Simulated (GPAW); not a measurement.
# Quasiparticle renormalisation factor Z at the band edges of rutile TiO₂ from a single-pole screening model

I want a hand check on the factor $Z$ that comes out of a G₀W₀ calculation for rutile. It multiplies the correction to each Kohn-Sham level, so a relative error in $Z$ passes straight into the gap correction and the band alignment. It also measures how much of a photoemission line stays in the main peak. How much of $Z$ follows from the valence density and $\varepsilon_\infty$ alone?

| quantity | symbol | value | unit | origin |
| --- | --- | --- | --- | --- |
| volume of the cell | $V$ | 62.37 | Å³ | from the cell |
| valence electrons in the cell: 2 Ti × 4 + 4 O × 6 | $N$ | 32 | – | counted from the periodic table |
| origin of the cell | $\text{cell}$ | measured (diffraction) | – | structure |
| k-point mesh of the calculation | $\mathbf{k}$ | 4×4×6 | – | setting of the run |
| electronic dielectric constant with local fields from a separate response run (8×8×10 mesh), mean | $\varepsilon_\infty$ | 7.158 | – | computed [1] |
| Kohn-Sham gap on the mesh | $E_g$ | 1.823 | eV | computed [2] |
| frequency treatment of the reference | $\omega$ | full frequency, Hilbert transform | – | setting of the run |

[1] Computed: GPAW 26.7.0, DFT, LDA, plane-wave PAW (GPAW data sets), scalar-relativistic, linear-response TDDFT, optical limit.

[2] Computed: GPAW 26.7.0, G0W0 on LDA, plane waves, PAW.

Constants: $\hbar^2/2m_0$ = 3.81 eV Å²; $e^2/4\pi\varepsilon_0$ = 14.4 eV Å; $a_B$ = 0.52918 Å.

Starting structures of one or more of the runs were taken from the Crystallography Open Database. The gap $E_g$ doesn't enter the estimate; I keep it for judging the result.

## One pole for the screening

I treat the crystal as homogeneous, so that the screened interaction depends on a single wavenumber $q$, and I give it one excitation energy at each $q$:

$$\varepsilon^{-1}(q,\omega)-1=\frac{\omega_p^2}{\omega^2-\tilde\omega_q^2}.$$

The numerator is fixed because at high frequency the electrons respond as free ones. Setting $\omega=0$ fixes the pole:

$$\tilde\omega_q=\frac{\omega_p}{\sqrt{1-1/\varepsilon(q)}}.$$

For the static $\varepsilon(q)$ I interpolate between three known limits:

$$\varepsilon(q)=1+\left[\frac{1}{\varepsilon_\infty-1}+\frac{q^2}{q_{TF}^2}+\left(\frac{\hbar^2q^2/2m_0}{\hbar\omega_p}\right)^2\right]^{-1}.$$

The first term is the insulator at $q\to0$, the second is Thomas-Fermi screening and the third is free recoil. At large $q$ the pole then tends to $\hbar^2q^2/2m_0$, the energy of a free electron struck with momentum $\hbar q$, as it should.

## From the self-energy to its slope

I start from

$$\Sigma(E)=\frac{i}{2\pi}\int dE'\,e^{i\eta E'}\,G(E+E')\,W(E').$$

The bare exchange part has no energy dependence and drops out of the slope. Split into partial fractions, the rest of $W$ is

$$W^c=A_q\left[\frac{1}{E'-\hbar\tilde\omega_q+i\eta}-\frac{1}{E'+\hbar\tilde\omega_q-i\eta}\right],\qquad A_q=v(q)\left(1-\frac1{\varepsilon(q)}\right)\frac{\hbar\tilde\omega_q}{2}.$$

For a filled state $j$ I close the contour below the real axis, for an empty one above it. Each time only one pole of $W^c$ is caught:

$$\Sigma^c(E)=\sum_{q}A_q\left[\sum_{j}^{\text{filled}}\frac{|M_j|^2}{E-\varepsilon_j+\hbar\tilde\omega_q}+\sum_{j}^{\text{empty}}\frac{|M_j|^2}{E-\varepsilon_j-\hbar\tilde\omega_q}\right],$$

with $M_j=\langle j|e^{-i\mathbf q\cdot\mathbf r}|\psi\rangle$. At a band edge filled states lie at or below $E$ and empty ones at or above it, so both sums give a negative slope:

$$-\Sigma'=\sum_qA_q\sum_j\frac{|M_j|^2}{(\hbar\tilde\omega_q+|\varepsilon_j-E|)^2}.$$

I replace $|\varepsilon_j-E|$ by the recoil $\hbar^2q^2/2m_0$, which is the mean of $\varepsilon_j-E$ with the weights $|M_j|^2$ for a local potential. Closure, $\sum_j|M_j|^2=1$, then removes the states. With $v=4\pi e^2/q^2$ (here $e^2$ stands for $e^2/4\pi\varepsilon_0$) and $\sum_q\to\int 4\pi q^2dq/(2\pi)^3$,

$$-\Sigma'=\frac{2e^2}{\pi}\int_0^\infty dq\,f(q),\qquad f=\frac{(1-1/\varepsilon)\,\hbar\tilde\omega_q}{2(\hbar\tilde\omega_q+\hbar^2q^2/2m_0)^2}.$$

Linearising the quasiparticle equation about the Kohn-Sham level gives $Z=1/(1-\Sigma')$.

## Numbers

The valence density is

$$n=\frac NV=\frac{32}{62.37\ \text{Å}^3}=0.5131\ \text{Å}^{-3}.$$

The plasma energy follows:

$$\hbar\omega_p=\sqrt{8\pi n\,\frac{e^2}{4\pi\varepsilon_0}\,\frac{\hbar^2}{2m_0}}=\sqrt{8\pi\times0.5131\times14.4\times3.81}\ \text{eV}=26.60\ \text{eV}.$$

For a free-electron gas $q_{TF}^2=4k_F/(\pi a_B)$ with $k_F=(3\pi^2n)^{1/3}$, so

$$q_{TF}=\sqrt{\frac{4\,(3\pi^2\times0.5131)^{1/3}}{\pi\times0.52918}}\ \text{Å}^{-1}=2.441\ \text{Å}^{-1}.$$

In the long-wave limit the pole lies at

$$\hbar\tilde\omega_0=\frac{26.60\ \text{eV}}{\sqrt{1-1/7.158}}=28.7\ \text{eV}.$$

A photohole that leaves one such excitation behind should show a satellite about this far below its valence peak.

I evaluate $f$ at the centres of intervals of 0.5 Å⁻¹.

model screening and integrand at the centres of intervals of 0.5 1/Å (from the model's formulas):

| q (1/Å) | 1/ε | ħω̃ (eV) | recoil (eV) | integrand (1/eV) |
| --- | --- | --- | --- | --- |
| 0.25 | 0.147 | 28.8 | 0.238 | 0.0146 |
| 0.75 | 0.208 | 29.9 | 2.14 | 0.0115 |
| 1.25 | 0.322 | 32.3 | 5.95 | 0.00748 |
| 1.75 | 0.465 | 36.4 | 11.7 | 0.00422 |
| 2.25 | 0.606 | 42.4 | 19.3 | 0.00220 |
| 2.75 | 0.723 | 50.5 | 28.8 | 0.00111 |
| 3.25 | 0.809 | 60.9 | 40.2 | 5.69×10⁻⁴ |
| 3.75 | 0.868 | 73.2 | 53.6 | 3.01×10⁻⁴ |
| 4.25 | 0.908 | 87.7 | 68.8 | 1.65×10⁻⁴ |

The first row, for instance, is

$$f=\frac{(1-0.147)\times28.8}{2\,(28.8+0.238)^2}\ \text{eV}^{-1}=0.0146\ \text{eV}^{-1}.$$

The last column adds up to $\sum f=0.0421\ \text{eV}^{-1}$; the tail beyond the table would add less than one per cent. Then

$$-\Sigma'=\frac{2\times14.4}{\pi}\times0.0421\times0.5=0.193,$$

where eV Å × eV⁻¹ × Å⁻¹ leaves a pure number, and

$$Z=\frac1{1+0.193}=0.838.$$

## Against the full calculation

| quantity | by hand | reference | unit | hand value less reference |
| --- | --- | --- | --- | --- |
| Z, against G₀W₀ at the valence-band top | 0.838 | 0.708 (a) | – | +0.130 (+18.4 %) |
| Z, against the conduction-band bottom | 0.838 | 0.721 (a) | – | +0.117 (+16.2 %) |
| slope, against the mean of the two edges | 0.193 | 0.400 (a) | – | −0.207 (−52 %) |

(a) Full calculation, as in [2].

The reference is a computed G₀W₀ result on LDA with full frequency dependence. My $Z$ is too high by 0.130 at the valence top and 0.117 at the conduction bottom. The slope shows the failure more plainly: the model finds only about half of it.

**The single pole.** The sign of this error can be shown at small $q$, where recoil is negligible. Spread the static screening over several energies $\omega_i$ with weights $w_i$ that sum to one. The high-frequency limit demands $\sum w_i\omega_i^2=\tilde\omega^2$, while the slope goes as $\sum w_i/\omega_i$. Since $1/\sqrt u$ is convex in $u=\omega^2$, any spread raises the slope; one pole gives the least possible. As a rough illustration, half the weight at 10 eV and half at 40 eV keeps the mean square near $(29\ \text{eV})^2$ and raises the slope by a factor of about 1.8. Rutile has strong transitions from O 2p to Ti 3d states at energies of only a few eV, far below the single pole, so a spread of this kind is plausible. I take it as the main cause; its size is argued, not shown.

**The recoil.** Leaving it out altogether multiplies each row by $(1+\text{recoil}/\hbar\tilde\omega)^2$ and raises the sum by about a third. No choice of state energies can therefore close the gap while the single pole stays.

**The semicore electrons.** Ti 3s and 3p are not in my density, whereas the full calculation treats them as valence. They add screening at large $q$, but the rows from 2.25 Å⁻¹ upwards supply only about a tenth of the sum.

The reference has a bias of its own. It screens with an LDA gap of 1.823 eV, well below the measured gap, which probably makes its slope somewhat too large. An error in $\varepsilon_\infty$ hardly matters: 10 % changes the small-$q$ integrand by 2 to 3 %.

So density and $\varepsilon_\infty$ give $Z\approx0.84$, which I read as a high-side estimate. For scaling a gap correction in rutile I would use the calculated 0.708 and 0.721. A homogeneous model cannot yield the small difference between these two, since it doesn't distinguish O 2p from Ti 3d states.

## Where the formula holds

- **Energy and temperature:** The level must lie near the gap, much closer than $\hbar\tilde\omega_0$, and $k_BT$ must be far below $E_g$. Deeper levels approach the poles of $\Sigma$, where the linear expansion fails and the full spectral function is needed.
- **Lattice:** This $Z$ is purely electronic. Within roughly 0.1 eV of the edges, coupling to the polar phonons takes over; it is strong in rutile, which has a soft polar mode, and lowers $Z$ further.
- **Doping:** Free carriers add a low-energy plasmon and intraband transitions, which need poles of their own.
- **Size:** A crystallite of width $L$ loses the bulk form of screening below $q\sim\pi/L$. At 5 nm that touches a few per cent of the integral; for layers of a few atoms the screening of a thin sheet must be used.
- **Coupling:** The slope must stay well below one. For electrons localised in a partly filled d shell, as on Ti³⁺ in reduced rutile, a single weakly dressed peak is no longer a safe picture, and methods for strong local correlation take over.

Even inside these limits, the single pole is a fair approximation only where most of the loss strength sits in one plasmon peak, as in simple sp-bonded solids.

Wall times in the study that this comes from, which may hold more runs than are used here (GPAW, LDA, TiO2, 6 atoms), on shared hosts:

| run | k-mesh | cutoff | bands | screening cutoff | frequencies | local-field cutoff | hardware | wall time |
| --- | --- | --- | --- | --- | --- | --- | --- | --- |
| SCF | 6×6×8 | 600 eV | – | – | – | – | 4 MPI ranks of AMD EPYC 9R14 (Zen 4) | 20 s |
| states at fixed density | 4×4×6 | 600 eV | 410 | – | – | – | 4 MPI ranks of AMD EPYC 9R14 (Zen 4) | 42 s |
| G0W0 | 4×4×6 | 600 eV | 186 | 120 eV | full frequency | – | 4 MPI ranks of AMD EPYC 9R14 (Zen 4) | 6.8 min |
| SCF | 5×5×8 | 450 eV | – | – | – | – | 1 thread of AMD EPYC 9R45 (Zen 5) | 19 s |
| states at fixed density | 8×8×10 | 450 eV | – | – | – | – | 1 thread of AMD EPYC 9R45 (Zen 5) | 58 s |
| dielectric function | 8×8×10 | 450 eV | – | – | – | 60 eV | 1 thread of AMD EPYC 9R45 (Zen 5) | 14 s |

Each time is that of one step. Some steps read the files of earlier runs, which need not all be listed here.
